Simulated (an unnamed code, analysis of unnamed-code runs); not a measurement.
# The substitutional impurity N_O in Al2O3 (R-3c) at charge +1

How does the lattice of Al2O3 (R-3c) respond to N_O at charge +1, and which states lie at the filling edge? The model is a cell of 80 host atoms with 1 O taken out and 1 N put in.

Calculated with the unnamed code; plane-wave PAW DFT, PBE; relaxation and single points of a defect supercell at fixed charge in a uniform background.

### Step 1. The starting structure

The cell holds 80 atoms: 32 Al, 47 O and 1 N. Its edges and angles: a = 10.361 Å, b = 10.361 Å, c = 10.361 Å, α = 55.3°, β = 55.3°, γ = 55.3°. It derives from Al2O3 (space group R-3c). Nearest the centre at fractional (0.625, 0.278, 0.472): N49 at 0.00 Å, Al2 at 1.87 Å, Al41 at 1.87 Å, Al53 at 1.99 Å, Al54 at 1.99 Å, O16 at 2.55 Å, O80 at 2.55 Å, O18 at 2.65 Å. The cell carries charge +1.

Known beforehand: the electronic dielectric constant, (3.29, 3.29, 3.26), and the static one, (9.66, 9.66, 11.75), from a response run on this crystal (DFPT, PBEsol) at that run's own cell.

The cell's shortest repeat is 9.6 Å.

### Step 2. Geometry, PBE

Each atom starts 0.05 Å or so off its site in a random direction: a symmetric start keeps its symmetry, and would miss off-centre moves and Jahn–Teller distortions. Forces are taken at the zone centre alone. The cell holds 1 electron fewer than the neutral one, with a uniform background that keeps it neutral on the whole.

Contents of qp1.relax_smeared/input.yaml:

```yaml
crystal:
  lattice:
    - [4.80788353, 2.77583285, 8.7484142]
    - [-4.80788353, 2.77583285, 8.7484142]
    - [0.0, -5.5516657, 8.7484142]
  atoms:
    - { symbol: Al, position: [0.32394385, 0.32394385, 0.32394385] }
    - { symbol: Al, position: [0.42605615, 0.42605615, 0.42605615] }
    - { symbol: Al, position: [0.07394385, 0.07394385, 0.07394385] }
    - { symbol: Al, position: [0.17605615, 0.17605615, 0.17605615] }
    - { symbol: O, position: [0.22192543, 0.02807457, 0.375] }
    - { symbol: O, position: [0.47192543, 0.125, 0.27807457] }
    - { symbol: O, position: [0.02807457, 0.375, 0.22192543] }
    - { symbol: O, position: [0.375, 0.22192543, 0.02807457] }
    - { symbol: O, position: [0.125, 0.27807457, 0.47192543] }
    - { symbol: O, position: [0.27807457, 0.47192543, 0.125] }
    - { symbol: Al, position: [0.32394385, 0.32394385, 0.82394385] }
    - { symbol: Al, position: [0.42605615, 0.42605615, 0.92605615] }
    - { symbol: Al, position: [0.07394385, 0.07394385, 0.57394385] }
    - { symbol: Al, position: [0.17605615, 0.17605615, 0.67605615] }
    - { symbol: O, position: [0.22192543, 0.02807457, 0.875] }
    - { symbol: O, position: [0.47192543, 0.125, 0.77807457] }
    - { symbol: O, position: [0.02807457, 0.375, 0.72192543] }
    - { symbol: O, position: [0.375, 0.22192543, 0.52807457] }
    - { symbol: O, position: [0.125, 0.27807457, 0.97192543] }
    - { symbol: O, position: [0.27807457, 0.47192543, 0.625] }
    - { symbol: Al, position: [0.32394385, 0.82394385, 0.32394385] }
    - { symbol: Al, position: [0.42605615, 0.92605615, 0.42605615] }
    - { symbol: Al, position: [0.07394385, 0.57394385, 0.07394385] }
    - { symbol: Al, position: [0.17605615, 0.67605615, 0.17605615] }
    - { symbol: O, position: [0.22192543, 0.52807457, 0.375] }
    - { symbol: O, position: [0.47192543, 0.625, 0.27807457] }
    - { symbol: O, position: [0.02807457, 0.875, 0.22192543] }
    - { symbol: O, position: [0.375, 0.72192543, 0.02807457] }
    - { symbol: O, position: [0.125, 0.77807457, 0.47192543] }
    - { symbol: O, position: [0.27807457, 0.97192543, 0.125] }
    - { symbol: Al, position: [0.32394385, 0.82394385, 0.82394385] }
    - { symbol: Al, position: [0.42605615, 0.92605615, 0.92605615] }
    - { symbol: Al, position: [0.07394385, 0.57394385, 0.57394385] }
    - { symbol: Al, position: [0.17605615, 0.67605615, 0.67605615] }
    - { symbol: O, position: [0.22192543, 0.52807457, 0.875] }
    - { symbol: O, position: [0.47192543, 0.625, 0.77807457] }
    - { symbol: O, position: [0.02807457, 0.875, 0.72192543] }
    - { symbol: O, position: [0.375, 0.72192543, 0.52807457] }
    - { symbol: O, position: [0.125, 0.77807457, 0.97192543] }
    - { symbol: O, position: [0.27807457, 0.97192543, 0.625] }
    - { symbol: Al, position: [0.82394385, 0.32394385, 0.32394385] }
    - { symbol: Al, position: [0.92605615, 0.42605615, 0.42605615] }
    - { symbol: Al, position: [0.57394385, 0.07394385, 0.07394385] }
    - { symbol: Al, position: [0.67605615, 0.17605615, 0.17605615] }
    - { symbol: O, position: [0.72192543, 0.02807457, 0.375] }
    - { symbol: O, position: [0.97192543, 0.125, 0.27807457] }
    - { symbol: O, position: [0.52807457, 0.375, 0.22192543] }
    - { symbol: O, position: [0.875, 0.22192543, 0.02807457] }
    - { symbol: "N", position: [0.625, 0.27807457, 0.47192543] }
    - { symbol: O, position: [0.77807457, 0.47192543, 0.125] }
    - { symbol: Al, position: [0.82394385, 0.32394385, 0.82394385] }
    - { symbol: Al, position: [0.92605615, 0.42605615, 0.92605615] }
    - { symbol: Al, position: [0.57394385, 0.07394385, 0.57394385] }
    - { symbol: Al, position: [0.67605615, 0.17605615, 0.67605615] }
    - { symbol: O, position: [0.72192543, 0.02807457, 0.875] }
    - { symbol: O, position: [0.97192543, 0.125, 0.77807457] }
    - { symbol: O, position: [0.52807457, 0.375, 0.72192543] }
    - { symbol: O, position: [0.875, 0.22192543, 0.52807457] }
    - { symbol: O, position: [0.625, 0.27807457, 0.97192543] }
    - { symbol: O, position: [0.77807457, 0.47192543, 0.625] }
    - { symbol: Al, position: [0.82394385, 0.82394385, 0.32394385] }
    - { symbol: Al, position: [0.92605615, 0.92605615, 0.42605615] }
    - { symbol: Al, position: [0.57394385, 0.57394385, 0.07394385] }
    - { symbol: Al, position: [0.67605615, 0.67605615, 0.17605615] }
    - { symbol: O, position: [0.72192543, 0.52807457, 0.375] }
    - { symbol: O, position: [0.97192543, 0.625, 0.27807457] }
    - { symbol: O, position: [0.52807457, 0.875, 0.22192543] }
    - { symbol: O, position: [0.875, 0.72192543, 0.02807457] }
    - { symbol: O, position: [0.625, 0.77807457, 0.47192543] }
    - { symbol: O, position: [0.77807457, 0.97192543, 0.125] }
    - { symbol: Al, position: [0.82394385, 0.82394385, 0.82394385] }
    - { symbol: Al, position: [0.92605615, 0.92605615, 0.92605615] }
    - { symbol: Al, position: [0.57394385, 0.57394385, 0.57394385] }
    - { symbol: Al, position: [0.67605615, 0.67605615, 0.67605615] }
    - { symbol: O, position: [0.72192543, 0.52807457, 0.875] }
    - { symbol: O, position: [0.97192543, 0.625, 0.77807457] }
    - { symbol: O, position: [0.52807457, 0.875, 0.72192543] }
    - { symbol: O, position: [0.875, 0.72192543, 0.52807457] }
    - { symbol: O, position: [0.625, 0.77807457, 0.97192543] }
    - { symbol: O, position: [0.77807457, 0.97192543, 0.625] }
  host:
    repeats: [2, 2, 2]
    atoms:
      - { symbol: Al, position: [0.64788771, 0.64788771, 0.64788771] }
      - { symbol: Al, position: [0.85211229, 0.85211229, 0.85211229] }
      # ... 8 more atoms of the perfect host
total_charge: 1
basis:
  ecutwfc: 420
  xc_grid: 2
hamiltonian:
  xc: pbe
  pseudopotentials: { kind: paw, paw: { folder: soft_1 } }
kpoints:
  mp_grid: { grid: [1, 1, 1] }
scf:
  occupations: { method: fermi_dirac, width: 0.01 }
  max_iter: 100
output:
  forces: true
  charged_corrections:
    epsilon: [3.29, 3.29, 3.26]
    static_epsilon: [9.66, 9.66, 11.75]
    defect_position: [0.625, 0.278075, 0.471925]
relax:
  f_tol: 0.01
  max_steps: 80
  random_displacement: { amplitude: 0.05, seed: 6537 }
checkpoint:
  write: "../qp1.relax_smeared.run"
  compress: false
  write_wavefunctions: true
  write_every: 100000
```

On the command line:

```bash
dft run input.yaml --threads 4 --pin off --max-ram 11304MiB --backend cpu --events-out ev --progress --plain --runs-dir out
```

Numbers of over 12 decimals in the logs are rounded to 6 here.

What it wrote:

```text
[... repeated set-up lines and file paths are left out, and long positions are rounded to six places ...]
Engine: dft, aarch64-unknown-linux-gnu
Pseudopotentials: kind: paw
Pseudopotential: Al, paw, valence charge 3, recommended cutoff 420 eV (normal), soft_1/Al.paw
Pseudopotential: O, paw, valence charge 6, recommended cutoff 420 eV (normal), soft_1/O.paw
Pseudopotential: N, paw, valence charge 5, recommended cutoff 420 eV (normal), soft_1/N.paw
Functional definition: PBE
  parameter kappa = 0.804
  parameter beta = 0.066725
  exchange = pbe_x(kappa = kappa, mu = beta*pi^2/3)
  correlation = pbe_c(beta = beta)
Crystal: 80 atoms, lattice volume = 700.532 Å³
Basis set: ecut = 420 eV, 13721 PW (Γ), exchange–correlation on 144×144×144 points (8 copies of the dense FFT grid, shifted against one another)
Bands: 271, of which v1, the nominal top of the filled ones, is band 191 counted from 1 (190 counted from 0)
Symmetry: 1 space group operations
k-points: 1
Non-local potential: Al, projectors of the file, l = 0: 2, l = 1: 2, l = 2: 1
Non-local potential: O, projectors of the file, l = 0: 2, l = 1: 2, l = 2: 1
Non-local potential: N, projectors of the file, l = 0: 2, l = 1: 2, l = 2: 1
PAW form: soft (Blöchl's): semilocal exchange-correlation on the pseudo side does not see the compensation charge
PAW one-centre angular grid: Al, 110 points (default); XC on 64 Gauss nodes
PAW one-centre angular grid: O, 110 points (default); XC on 64 Gauss nodes
PAW one-centre angular grid: N, 110 points (default); XC on 64 Gauss nodes
Initial density: superposition of atomic densities (chi_scale 0.1, normalization cell, long waves kept (reshape's long-wave potential 0.14 eV rms))
Initial wavefunctions: pseudopotential atomic-orbital guess
Functional: x = pbe(κ = 0.804, μ = 0.219515), c = pbe(β = 0.066725)
SCF iter   1: F=—  HF=-44407.868309 eV  |F-HF|=—  |Δ(HF+E_count)|=         —  Δρ=1.34e-1  dr2=1.28e2  ethr=3.10e-3  ⟨swp⟩=6.0  Hψ=1136  notcnv=0  defer=46
preconditioner: auto → Resta (q_TF=auto, 2.466 Å⁻¹)  ε∞=3.3  [insulator: Δε(μ)=0.069 eV  Ē_g=18.009 eV  σ=0.010 eV  W_gap=0.94  n_scr=174 (ndim 8)  ℏωp=27.4 eV  f_vac=0.000  D(μ)=12.11/eV (n_scr^D=58)  ε∞_Penn≈3.3]
SCF iter   2: F=—  HF=-44379.930848 eV  |F-HF|=—  |Δ(HF+E_count)|=    2.79e1  Δρ=5.41e-2  dr2=1.96e1  ethr=3.10e-3  ⟨swp⟩=3.0  Hψ=520  notcnv=0  defer=70
SCF iter   3: F=—  HF=-44376.733040 eV  |F-HF|=—  |Δ(HF+E_count)|=    3.20e0  Δρ=4.30e-2  dr2=1.82e1  ethr=3.10e-3  ⟨swp⟩=2.0  Hψ=461  notcnv=0  defer=75
SCF iter   4: F=—  HF=-44375.964386 eV  |F-HF|=—  |Δ(HF+E_count)|=   7.69e-1  Δρ=1.65e-2  dr2=1.61e0  ethr=3.10e-3  ⟨swp⟩=2.0  Hψ=202  notcnv=0  defer=75
SCF iter   5: F=—  HF=-44375.887712 eV  |F-HF|=—  |Δ(HF+E_count)|=   7.67e-2  Δρ=1.11e-2  dr2=5.74e-1  ethr=4.23e-4  ⟨swp⟩=2.0  Hψ=316  notcnv=0  defer=75
SCF iter   6: F=—  HF=-44375.865527 eV  |F-HF|=—  |Δ(HF+E_count)|=   2.22e-2  Δρ=4.12e-3  dr2=6.87e-2  ethr=1.50e-4  ⟨swp⟩=2.0  Hψ=345  notcnv=0  defer=75
SCF iter   7: F=—  HF=-44375.860969 eV  |F-HF|=—  |Δ(HF+E_count)|=   4.56e-3  Δρ=1.51e-3  dr2=1.07e-2  ethr=1.80e-5  ⟨swp⟩=2.0  Hψ=345  notcnv=0  defer=75
SCF iter   8: F=—  HF=-44375.862357 eV  |F-HF|=—  |Δ(HF+E_count)|=   1.39e-3  Δρ=3.52e-3  dr2=4.76e-2  ethr=2.80e-6  ⟨swp⟩=3.0  Hψ=346  notcnv=0  defer=75  recentre
SCF iter   9: F=—  HF=-44375.860219 eV  |F-HF|=—  |Δ(HF+E_count)|=   2.14e-3  Δρ=6.85e-4  dr2=2.22e-3  ethr=2.80e-6  ⟨swp⟩=2.0  Hψ=197  notcnv=0  defer=75
SCF iter  10: F=—  HF=-44375.860636 eV  |F-HF|=—  |Δ(HF+E_count)|=   4.17e-4  Δρ=1.80e-4  dr2=2.09e-4  ethr=5.80e-7  ⟨swp⟩=1.0  Hψ=271  notcnv=0  defer=75
SCF iter  11: F=—  HF=-44375.860627 eV  |F-HF|=—  |Δ(HF+E_count)|=   9.76e-6  Δρ=9.23e-5  dr2=5.89e-5  ethr=5.48e-8  ⟨swp⟩=1.0  Hψ=196  notcnv=0  defer=75
SCF iter  12: F=—  HF=-44375.860625 eV  |F-HF|=—  |Δ(HF+E_count)|=   1.37e-6  Δρ=4.06e-5  dr2=1.12e-5  ethr=1.54e-8  ⟨swp⟩=1.0  Hψ=196  notcnv=0  defer=75
SCF iter  13: F=-44375.860624 eV  HF=-44375.860625 eV  |F-HF|=1.09e-6  |Δ(HF+E_count)|=   3.75e-7  Δρ=1.27e-5  dr2=1.28e-6  ethr=6.54e-10  ⟨swp⟩=3.0  Hψ=623  notcnv=0
SCF 1 converged in 13 iterations: F = -44375.860624 eV  dr2 = 1.28e-6
  greatest PAW one-centre occupation: 0.859 electrons in one spin orbital (limit 2), on the O atom at site 44 (counted from 0), in its partial waves of l = 0
relax step   1: F+E_penalty+E_count = -44375.86062383 eV  Δ(F+E_penalty+E_count) = +0.000e0 eV  max|allowed force component| = 1.798e0 eV/Å  Δτ_max = 0.0000 Å  (13 SCF iters, dr2 threshold 2.50e-6 eV, accepted)
[... the SCF cycles and remarks between the steps are left out from here to the last step ...]
relax step   2: F+E_penalty+E_count = -44377.04529331 eV  Δ(F+E_penalty+E_count) = -1.185e0 eV  max|allowed force component| = 1.099e0 eV/Å  Δτ_max = 0.0555 Å  (7 SCF iters, dr2 threshold 1.00e-4 eV, accepted)
relax step   3: F+E_penalty+E_count = -44377.88429658 eV  Δ(F+E_penalty+E_count) = -8.390e-1 eV  max|allowed force component| = 2.567e-1 eV/Å  Δτ_max = 0.1626 Å  (7 SCF iters, dr2 threshold 7.55e-5 eV, accepted)
relax step   4: F+E_penalty+E_count = -44377.92396135 eV  Δ(F+E_penalty+E_count) = -3.966e-2 eV  max|allowed force component| = 1.200e-1 eV/Å  Δτ_max = 0.0191 Å  (6 SCF iters, dr2 threshold 4.12e-6 eV, accepted)
relax step   5: F+E_penalty+E_count = -44377.93339213 eV  Δ(F+E_penalty+E_count) = -9.431e-3 eV  max|allowed force component| = 8.773e-2 eV/Å  Δτ_max = 0.0159 Å  (6 SCF iters, dr2 threshold 9.01e-7 eV, accepted)
relax step   6: F+E_penalty+E_count = -44377.94100895 eV  Δ(F+E_penalty+E_count) = -7.617e-3 eV  max|allowed force component| = 2.571e-1 eV/Å  Δτ_max = 0.0587 Å  (6 SCF iters, dr2 threshold 1.68e-6 eV, accepted)
relax step   7: F+E_penalty+E_count = -44377.94490601 eV  Δ(F+E_penalty+E_count) = -3.897e-3 eV  max|allowed force component| = 7.214e-2 eV/Å  Δτ_max = 0.0168 Å  (6 SCF iters, dr2 threshold 3.53e-5 eV, accepted)
relax step   8: F+E_penalty+E_count = -44377.94589777 eV  Δ(F+E_penalty+E_count) = -9.918e-4 eV  max|allowed force component| = 3.639e-2 eV/Å  Δτ_max = 0.0070 Å  (6 SCF iters, dr2 threshold 4.10e-7 eV, accepted)
relax step   9: F+E_penalty+E_count = -44377.94622457 eV  Δ(F+E_penalty+E_count) = -3.268e-4 eV  max|allowed force component| = 1.368e-2 eV/Å  Δτ_max = 0.0051 Å  (6 SCF iters, dr2 threshold 1.04e-7 eV, accepted)
relax step  10: F+E_penalty+E_count = -44377.94627369 eV  Δ(F+E_penalty+E_count) = -4.912e-5 eV  max|allowed force component| = 4.927e-3 eV/Å  Δτ_max = 0.0016 Å  (6 SCF iters, accepted)
[...]
relax step  19: F+E_penalty+E_count = -44377.99007146 eV  Δ(F+E_penalty+E_count) = -2.140e-2 eV  max|allowed force component| = 2.990e-1 eV/Å  Δτ_max = 0.0540 Å  (6 SCF iters, dr2 threshold 4.19e-5 eV, accepted)
relax step  20: F+E_penalty+E_count = -44378.03783428 eV  Δ(F+E_penalty+E_count) = -4.776e-2 eV  max|allowed force component| = 4.333e-1 eV/Å  Δτ_max = 0.0788 Å  (6 SCF iters, dr2 threshold 8.94e-5 eV, accepted)
relax step  21: F+E_penalty+E_count = -44378.13848309 eV  Δ(F+E_penalty+E_count) = -1.006e-1 eV  max|allowed force component| = 5.512e-1 eV/Å  Δτ_max = 0.1087 Å  (6 SCF iters, dr2 threshold 1.00e-4 eV, accepted)
relax step  22: F+E_penalty+E_count = -44378.22110646 eV  Δ(F+E_penalty+E_count) = -8.262e-2 eV  max|allowed force component| = 2.918e-1 eV/Å  Δτ_max = 0.0773 Å  (6 SCF iters, dr2 threshold 1.00e-4 eV, accepted)
relax step  23: F+E_penalty+E_count = -44378.05007050 eV  Δ(F+E_penalty+E_count) = +1.710e-1 eV  max|allowed force component| = 1.611e0 eV/Å  Δτ_max = 0.1332 Å  (6 SCF iters, dr2 threshold 2.39e-5 eV, rejected (line search))
relax step  24: F+E_penalty+E_count = -44378.22798937 eV  Δ(F+E_penalty+E_count) = -6.883e-3 eV  max|allowed force component| = 3.367e-1 eV/Å  Δτ_max = 0.0666 Å  (7 SCF iters, accepted)
relax step  25: F+E_penalty+E_count = -44378.24689919 eV  Δ(F+E_penalty+E_count) = -1.891e-2 eV  max|allowed force component| = 1.020e-1 eV/Å  Δτ_max = 0.0341 Å  (6 SCF iters, dr2 threshold 3.18e-5 eV, accepted)
relax step  26: F+E_penalty+E_count = -44378.24697908 eV  Δ(F+E_penalty+E_count) = -7.989e-5 eV  max|allowed force component| = 1.010e-1 eV/Å  Δτ_max = 0.0173 Å  (6 SCF iters, dr2 threshold 9.53e-7 eV, accepted)
relax step  27: F+E_penalty+E_count = -44378.24837642 eV  Δ(F+E_penalty+E_count) = -1.397e-3 eV  max|allowed force component| = 7.806e-3 eV/Å  Δτ_max = 0.0111 Å  (6 SCF iters, dr2 threshold 9.36e-7 eV, accepted)
iter 1 solved again at ethr=1.00e-12 eV; its pass at ethr=3.10e-3 eV (dr2=3.05e-9 eV) is discarded
SCF iter   1: F=—  HF=-44378.248389 eV  |F-HF|=—  |Δ(HF+E_count)|=         —  Δρ=7.23e-7  dr2=3.22e-9  ethr=1.00e-12  ⟨swp⟩=2.0  Hψ=895  notcnv=0  defer=58
iter 2 did not close the SCF: its close was put off for the readings that it lacked (scf_convergence_deferred on its scf_iter line)
SCF iter   2: F=-44378.248376 eV  HF=-44378.248376 eV  |F-HF|=3.06e-10  |Δ(HF+E_count)|=   1.26e-5  Δρ=3.22e-7  dr2=9.12e-10  ethr=1.00e-12  ⟨swp⟩=2.0  Hψ=387  notcnv=0  defer=58
iter 3 did not close the SCF: its close was put off for the readings that it lacked (scf_convergence_deferred on its scf_iter line)
SCF iter   3: F=-44378.248376 eV  HF=-44378.248376 eV  |F-HF|=1.09e-10  |Δ(HF+E_count)|=  2.18e-11  Δρ=1.60e-7  dr2=3.11e-10  ethr=1.00e-12  ⟨swp⟩=1.0  Hψ=196  notcnv=0  defer=58
iter 4 did not close the SCF: its close was put off for the readings that it lacked (scf_convergence_deferred on its scf_iter line)
SCF iter   4: F=-44378.248376 eV  HF=-44378.248376 eV  |F-HF|=2.91e-11  |Δ(HF+E_count)|=  7.28e-12  Δρ=4.20e-8  dr2=2.14e-11  ethr=1.00e-12  ⟨swp⟩=1.0  Hψ=196  notcnv=0  defer=58
iter 5 did not close the SCF: its close was put off for the readings that it lacked (scf_convergence_deferred on its scf_iter line)
SCF iter   5: F=-44378.248376 eV  HF=-44378.248376 eV  |F-HF|=1.46e-11  |Δ(HF+E_count)|=    0.00e0  Δρ=1.93e-8  dr2=1.85e-12  ethr=1.00e-12  ⟨swp⟩=1.0  Hψ=196  notcnv=0  defer=58
SCF iter   6: F=-44378.248376 eV  HF=-44378.248376 eV  |F-HF|=7.28e-12  |Δ(HF+E_count)|=    0.00e0  Δρ=6.09e-9  dr2=2.05e-13  ethr=1.00e-12  ⟨swp⟩=1.0  Hψ=471  notcnv=0
SCF 28 converged in 6 iterations: F = -44378.248376 eV  dr2 = 2.05e-13
relax step  28: F+E_penalty+E_count = -44378.24837642 eV  Δ(F+E_penalty+E_count) = -1.171e-9 eV  max|allowed force component| = 7.807e-3 eV/Å  Δτ_max = 0.0000 Å  (6 SCF iters, accepted)
NSCF: frozen V_eff on 1 k-points
the band table was solved once a step of the walk had ended and its energy, with any forces and stress, was formed, with the checks that follow a solve (1246 applications of the Hamiltonian). They found nothing against the state; [...]
SCF converged after 6 iterations
Free energy (F): -44378.248376 eV
Harris-Foulkes:  -44378.248376 eV  (|F-HF|=7.28e-12)
Internal energy: -44378.248376 eV  (E = F + TS)
E sigma→0 (E₀):  -44378.248376 eV
Fermi energy:    9.358302 eV
--- Per-component energies (eV) ---
  E_band       = 411.872047
  E_kinetic    = 9036.217149
  E_local      = -15858.985202  (includes V_loc(G=0)·N_el)
  E_nonlocal   = 2783.695112
  E_hartree    = 6027.067004
  E_xc         = -4704.192527
  E_vxc        = -5404.445327  (∫ρ·V_xc dr)
  E_paw        = -22820.418535  (= ΣΔE_a)
  E_vpaw       = -2198.781636  (= ΣTr[D̂ρ^β])
  E_aug_tail   = 0.037944  (compensation charges beyond the density's cutoff)
  E_ewald      = -18841.669321
  E_smearing   = -0.000000  (= −TS)
  E_closure    = 0.000000  (closes the sum)
  E_deformation_potential = 18.155088  (in the stress; not in F)
  Σ components = -44378.248376   (vs F -44378.248376, Δ=0.00e0)
--- Forces (eV/Å), atoms counted from 1 ---
  atom   1  Al     0.00118063    -0.00071262     0.00211326
  atom   2  Al     0.00780673    -0.00139817    -0.00150724
  [... 13 atoms left out ...]
  atom  16  O      0.00031807    -0.00173211    -0.00024112
  [... 1 atom left out ...]
  atom  18  O     -0.00014857     0.00058226     0.00008984
  [... 22 atoms left out ...]
  atom  41  Al    -0.00191100    -0.00290098    -0.00377789
  [... 7 atoms left out ...]
  atom  49  N     -0.00366181     0.00063177     0.00504125
  [... 3 atoms left out ...]
  atom  53  Al    -0.00446282    -0.00173131     0.00021634
  atom  54  Al     0.00292219    -0.00047324     0.00383112
  [... 3 atoms left out ...]
  atom  58  O     -0.00016233    -0.00007153     0.00135684
  [... 6 atoms left out ...]
  atom  65  O     -0.00055186    -0.00146995     0.00041689
  [... 14 atoms left out ...]
  atom  80  O     -0.00243419    -0.00090204     0.00095770
  max |Σ_I F_I| component: 7.91e-8 eV/Å
--- Charged-cell corrections in eV (Makov–Payne, q = +1.000 e, ε = [9.660, 9.660, 11.750]) ---
  F (periodic)     = -44378.248376  (uncorrected; the corrections below are reported, never added to it)
  E_corr1          = +0.227064  (monopole, q²α_M/2ε̄L, of the cell on which ε is isotropic)
  F Makov-Payne    = -44378.021312  (F + E_corr1; no measured alignment; for a localised charge, not one spread in a band: unchecked)
  no potential alignment in this run, which stands beside a crystal: run the host's input off dft write-host-input, and read the two finished runs by dft place-levels (neither reads a slab, a wire or a sheet, whose cell leaves a vacuum)
--- Band table (eV) ---
  k-point 0: bands = ["-11.7762", "-11.3359", "-10.7136", "-10.6837", [... 263 left out ...] "20.1876", "20.2217", "20.2451", "20.2540"]
--- Relaxed structure (28 steps of the walk, 26 accepted, 0 SCFs on fresh bases) ---
  F+E_penalty+E_count = -44378.24837642 eV   max|allowed force component| = 7.807e-3 eV/Å
  atoms:
    - { symbol: Al, position: [0.318142, 0.324746, 0.323610] }
    - { symbol: Al, position: [0.421280, 0.428313, 0.418441] }
    [... 13 atoms left out ...]
    - { symbol: O, position: [0.469276, 0.121710, 0.784730] }
    [... 1 atom left out ...]
    - { symbol: O, position: [0.364762, 0.224411, 0.531167] }
    [... 22 atoms left out ...]
    - { symbol: Al, position: [0.833056, 0.324103, 0.313504] }
    [... 7 atoms left out ...]
    - { symbol: N, position: [0.640993, 0.257805, 0.443150] }
    [... 3 atoms left out ...]
    - { symbol: Al, position: [0.547506, 0.076432, 0.599321] }
    - { symbol: Al, position: [0.685556, 0.164101, 0.678866] }
    [... 3 atoms left out ...]
    - { symbol: O, position: [0.877135, 0.218689, 0.527862] }
    [... 6 atoms left out ...]
    - { symbol: O, position: [0.720926, 0.523887, 0.375254] }
    [... 14 atoms left out ...]
    - { symbol: O, position: [0.779479, 0.965161, 0.634969] }
```

The job ended after 2.3 min (4 threads of Arm Neoverse V1, shared host; peak memory 0.96 GiB; 8.4 min of CPU time).

(Continued in part 2 of 2.)

[Logs are printed without paths, hosts, clocks, repeated set-up lines and the standing remarks that a program may print on its own settings, such as how far it seeks lower states.]

[Hosts, paths, dates, database ids (printed as entryN), source tags and the programs' standing remarks are cut or masked in the printed files.]

[A defect's name tells the site on which it was built; relaxed atoms can leave that site.]

[For some hosts the program warned that the k-mesh of the response run may be too coarse for force constants and the static dielectric constant; such warnings are not shown here.]
